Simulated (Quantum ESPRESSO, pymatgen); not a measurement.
# LiTaO3: a ladder of relaxations against experiment, part 2 of 2

The experiment: a structure determination of LiTaO3 (doi:10.1107/S010876819600777X, 1997; from the Crystallography Open Database) gives coordinates of symmetry R3c and, in the standard setting, a = 5.1540 Å, c = 13.7830 Å, at 293 K. Of 1 other database entry left by a screen for date, conditions and known doubts (one for each paper, copies merged, outliers from papers on other subjects dropped), 1 agrees within 0.3 % on the edges; its volume differs by less than 0.1 %. The calculations give a static lattice, without the thermal and zero-point expansion that the measured cell holds, so a cell somewhat smaller than measured can be the better one. The base settings aren't converged: a higher cutoff moves the PBE volume by +0.5 %. How near does each level of theory come, and at what cost?

Plane-wave DFT relaxations.

So far, conv a (Å): step 2 (PBE, the base run (Quantum ESPRESSO, GBRV 1.5 ultrasoft)) 5.18; step 3 (PBEsol) 5.13; step 4 (LDA) 5.07.

**5. PBE, fixed cell**

Level of this step: DFT, PBE, plane waves, GBRV 1.5 ultrasoft potentials, scalar-relativistic, no spin, ions relaxed in the starting cell, no thermal or zero-point expansion (Quantum ESPRESSO).

Holding the measured cell shows how hard the functional pushes on it, and relaxing the atoms shows whether the given positions are at rest.

File pw.in:

```
&control
  calculation = 'relax'
  pseudo_dir = './'
  outdir = './tmp'
  disk_io = 'none'
  tstress = .true.
  tprnfor = .true.
  forc_conv_thr = 3.89e-04
  etot_conv_thr = 1.0e-4
  nstep = 60
/
&system
  ibrav = 0
  nat = 10
  ntyp = 3
  ecutwfc = 40
  ecutrho = 240
  occupations = 'smearing'
  smearing = 'fd'
  degauss = 0.00367
/
&electrons
  conv_thr = 5.0e-08
  mixing_beta = 0.4
  electron_maxstep = 120
/
&ions
/
ATOMIC_SPECIES
  Li 6.940 li_pbe_v1.4.uspp.F.UPF
  Ta 180.948 ta_pbe_v1.uspp.F.UPF
  O 15.999 o_pbe_v1.2.uspp.F.UPF
CELL_PARAMETERS angstrom
  2.57700000 1.48783164 4.59433333
  -2.57700000 1.48783164 4.59433333
  0.00000000 -2.97566329 4.59433333
ATOMIC_POSITIONS crystal
  Li 0.28080000 0.28080000 0.28080000
  Li 0.78080000 0.78080000 0.78080000
  Ta 0.00090000 0.00090000 0.00090000
  Ta 0.50090000 0.50090000 0.50090000
  O 0.11927000 0.36370000 0.72643000
  O 0.72643000 0.11927000 0.36370000
  O 0.36370000 0.72643000 0.11927000
  O 0.22643000 0.86370000 0.61927000
  O 0.86370000 0.61927000 0.22643000
  O 0.61927000 0.22643000 0.86370000
K_POINTS automatic
  6 6 6 0 0 0
```

Started as:

```sh
$ OMP_NUM_THREADS=1 mpirun -n 4 pw.x -nk 4 -in pw.in > pw.x.log
```

The log of the run:

```text
[banner, memory and clock lines left out]
Program PWSCF v.7.5 starts

          URL

     Message from routine setup:
     using ibrav=0 with symmetry is DISCOURAGED, use correct ibrav instead

     G-vector sticks info

     bravais-lattice index     =            0
     lattice parameter (alat)  =      10.3440  a.u.
     unit-cell volume          =     713.2447 (a.u.)^3
     number of atoms/cell      =           10
[...]
End of BFGS Geometry Optimization

     Final energy             =    -507.6175080158 Ry

     File ./tmp/pwscf.bfgs deleted, as requested
Begin final coordinates

ATOMIC_POSITIONS (crystal)
[...]
O                0.8688633889        0.6144809530        0.2258689638
O                0.6144809530        0.2258689638        0.8688633889
End final coordinates

     Message from routine punch:
     Nothing written, as per user request (disk_io='none')

     [... timings left out ...]
[key lines of the parts left out:]
!    total energy              =    -507.61750802 Ry
the Fermi energy is    10.1062 ev
convergence has been achieved in   5 iterations
```

Elapsed: 7.9 min, on 4 MPI ranks of Arm Neoverse N1, shared host; peak memory 0.7 GiB; 32 min of CPU time.

Fixed cell: the pressure is +2.8 GPa, so this level wants a larger cell; atoms move by 0.026 Å at most.

**6. rVV10**

rVV10 joins a stiff exchange to a nonlocal correlation term; it runs on the PBE potentials.

pw.in, as its differences from that of step 5:

```diff
@@ -1,3 +1,3 @@
 &control
-  calculation = 'relax'
+  calculation = 'vc-relax'
   pseudo_dir = './'
@@ -20,2 +20,3 @@
   degauss = 0.00367
+  input_dft = 'rvv10'
 /
@@ -27,2 +28,5 @@
 &ions
+/
+&cell
+  press_conv_thr = 0.15
 /
```

The log of the run:

```text
[banner, memory and clock lines left out]
Program PWSCF v.7.5 starts

          URL

     IMPORTANT: XC functional enforced from input :
     Exchange-correlation= RVV10
                           (   1   4  13   4  26   0   0)
     Any further DFT definition will be discarded
     Please, verify this is what you really want

     Message from routine setup:
     using ibrav=0 with symmetry is DISCOURAGED, use correct ibrav instead

     G-vector sticks info
[...]
Computing stress (Cartesian axis) and pressure

     negative rho (up, down):  2.000E-01 0.000E+00
          total   stress  (Ry/bohr**3)                   (kbar)     P=        0.57
[...]
-0.00000000   0.00000301   0.00000000           -0.00        0.44        0.00
  -0.00000000   0.00000000   0.00000570           -0.00        0.00        0.84

     Message from routine punch:
     Nothing written, as per user request (disk_io='none')

     [... timings left out ...]
[key lines of the parts left out:]
!    total energy              =    -508.40914197 Ry
the Fermi energy is     9.5570 ev
convergence has been achieved in  12 iterations
```

Wall time 11 min (4 MPI ranks); peak memory 0.91 GiB; 43 min of CPU time.

Conventional cell: a = 5.1756 Å (+0.42 %), c = 13.9249 Å (+1.03 %); volume 10.768 Å³ an atom.

rVV10: volume error +1.9 %, against +2.0 % for PBE; the edges move by 0.16 % at most.

**7. rev-vdW-DF2**

rev-vdW-DF2 pairs the second vdW-DF kernel with a softer exchange; it runs on the PBE potentials.

pw.in, as its differences from that of step 6:

```diff
@@ -20,3 +20,3 @@
   degauss = 0.00367
-  input_dft = 'rvv10'
+  input_dft = 'vdw-df2-b86r'
 /
```

The log of the run:

```text
[banner, memory and clock lines left out]
Program PWSCF v.7.5 starts

          URL

     IMPORTANT: XC functional enforced from input :
     Exchange-correlation= VDW-DF2-B86R
                           (   1   4  26   0   2   0   0)
     Any further DFT definition will be discarded
     Please, verify this is what you really want

     Message from routine setup:
     using ibrav=0 with symmetry is DISCOURAGED, use correct ibrav instead

[...]
-0.00000000  -0.00000000   0.00000202           -0.00       -0.00        0.30

     Message from routine punch:
     Nothing written, as per user request (disk_io='none')

     [... timings left out ...]
Note: The following floating-point exceptions are signalling: IEEE_UNDERFLOW_FLAG
Note: The following floating-point exceptions are signalling: IEEE_UNDERFLOW_FLAG
Note: The following floating-point exceptions are signalling: IEEE_UNDERFLOW_FLAG
Note: The following floating-point exceptions are signalling: IEEE_UNDERFLOW_FLAG
[key lines of the parts left out:]
!    total energy              =    -507.85501194 Ry
the Fermi energy is     9.8453 ev
convergence has been achieved in  12 iterations
```

Wall time 15 min (4 MPI ranks); peak memory 0.91 GiB; 59 min of CPU time.

Conventional cell: a = 5.1522 Å (-0.03 %), c = 13.8366 Å (+0.39 %); volume 10.603 Å³ an atom.

rev-vdW-DF2: volume error +0.3 %, against +2.0 % for PBE; the edges move by 0.60 % at most.

**8. PBE-D3(BJ)**

Semilocal functionals miss long-range dispersion, so an attractive term is added, which should shrink the cell.

pw.in, as its differences from that of step 7:

```diff
@@ -20,3 +20,5 @@
   degauss = 0.00367
-  input_dft = 'vdw-df2-b86r'
+  vdw_corr = 'dft-d3'
+  dftd3_version = 4
+  dftd3_threebody = .false.
 /
```

The log of the run:

```text
[banner, memory and clock lines left out]
Program PWSCF v.7.5 starts

          URL

     Message from routine setup:
     using ibrav=0 with symmetry is DISCOURAGED, use correct ibrav instead

     G-vector sticks info

     bravais-lattice index     =            0
     lattice parameter (alat)  =      10.3440  a.u.
     unit-cell volume          =     713.2447 (a.u.)^3
     number of atoms/cell      =           10
[...]
0.00000000  -0.00000000   0.00000119            0.00       -0.00        0.17

     Message from routine punch:
     Nothing written, as per user request (disk_io='none')

     [... timings left out ...]
Note: The following floating-point exceptions are signalling: IEEE_UNDERFLOW_FLAG
Note: The following floating-point exceptions are signalling: IEEE_UNDERFLOW_FLAG
Note: The following floating-point exceptions are signalling: IEEE_UNDERFLOW_FLAG
Note: The following floating-point exceptions are signalling: IEEE_UNDERFLOW_FLAG
[key lines of the parts left out:]
!    total energy              =    -507.77989384 Ry
the Fermi energy is    10.2135 ev
convergence has been achieved in  12 iterations
```

The job ended after 12 min (4 MPI ranks; peak memory 0.75 GiB).

Conventional cell: a = 5.1345 Å (-0.38 %), c = 13.8159 Å (+0.24 %); volume 10.514 Å³ an atom.

PBE-D3(BJ): volume error -0.5 %, against +2.0 % for PBE; the edges move by 0.95 % at most.

**9. Side by side**

| run | Δa (%) | Δc (%) | c/a | ΔV (%) | largest atom shift from the start (Å) | wall time |
| --- | --- | --- | --- | --- | --- | --- |
| PBE | +0.57 | +0.87 | 2.6821 | +2.0 | 0.018 | 10 min |
| PBEsol | -0.38 | -0.17 | 2.6801 | -0.9 | 0.026 | 12 min |
| LDA | -1.58 | -0.92 | 2.6921 | -4.0 | 0.039 | 13 min |
| rVV10 | +0.42 | +1.03 | 2.6905 | +1.9 | 0.034 | 11 min |
| rev-vdW-DF2 | -0.03 | +0.39 | 2.6856 | +0.3 | 0.024 | 15 min |
| PBE-D3(BJ) | -0.38 | +0.24 | 2.6908 | -0.5 | 0.033 | 12 min |

The measured c/a is 2.6742. Shifts are changes of fractional coordinates times the final cell. Quantum ESPRESSO times are on 4 MPI ranks of Arm Neoverse N1, shared host.

**10. Summary of results**

```json
{"measured volume": "10.569 Å³ an atom", "range over the levels shown, base settings": "-4.0 to +2.0 %", "a, rev-vdW-DF2": "5.1522 Å (measured 5.1540 Å)", "c, rev-vdW-DF2": "13.8366 Å (measured 13.7830 Å)"}
```

In words: Among the levels shown here at base settings, nearest the measured volume is rev-vdW-DF2 (+0.3 %) and furthest LDA (-4.0 %). Thermal and zero-point motion add to the measured volume, from a few tenths of a percent in stiff or open networks to a few percent in soft salts, soft metals and crystals of the lightest elements, and a static lattice lacks it, so the fair target lies somewhat below the measured value, by an amount that wasn't calculated. The order among levels that lie close together is therefore not settled, and convergence was looked at for the base level at most. LDA and PBE bracket the measured volume, as they mostly do. Dispersion changes the volume by -2.6 points in PBE-D3(BJ). A further PBE run with a higher cutoff moved an edge by 0.18 % and the volume by +0.5 %, so the base settings aren't converged to better than that, and agreement or rank within it isn't safe. No run shown here has spin-orbit coupling, which can matter for elements this heavy. Among the Quantum ESPRESSO levels shown, wall times run from 10 min (PBE) to 15 min (rev-vdW-DF2); they depend on the number of relaxation steps and on a shared host as well as on the functional. The series held 9 more runs that this account leaves out, of which 2 used unsound settings on purpose and 1 other didn't finish. A further level at base settings is among them, so «nearest», «furthest» and the ranges hold for the levels shown alone.

[Logs are printed without paths, hosts, clocks, repeated set-up lines and the standing remarks that a program may print on its own settings, such as how far it seeks lower states.]

[Hosts, paths, dates, database ids (printed as entryN), source tags and the programs' standing remarks are cut or masked in the printed files.]

[Quantum ESPRESSO's closing line is left out.]
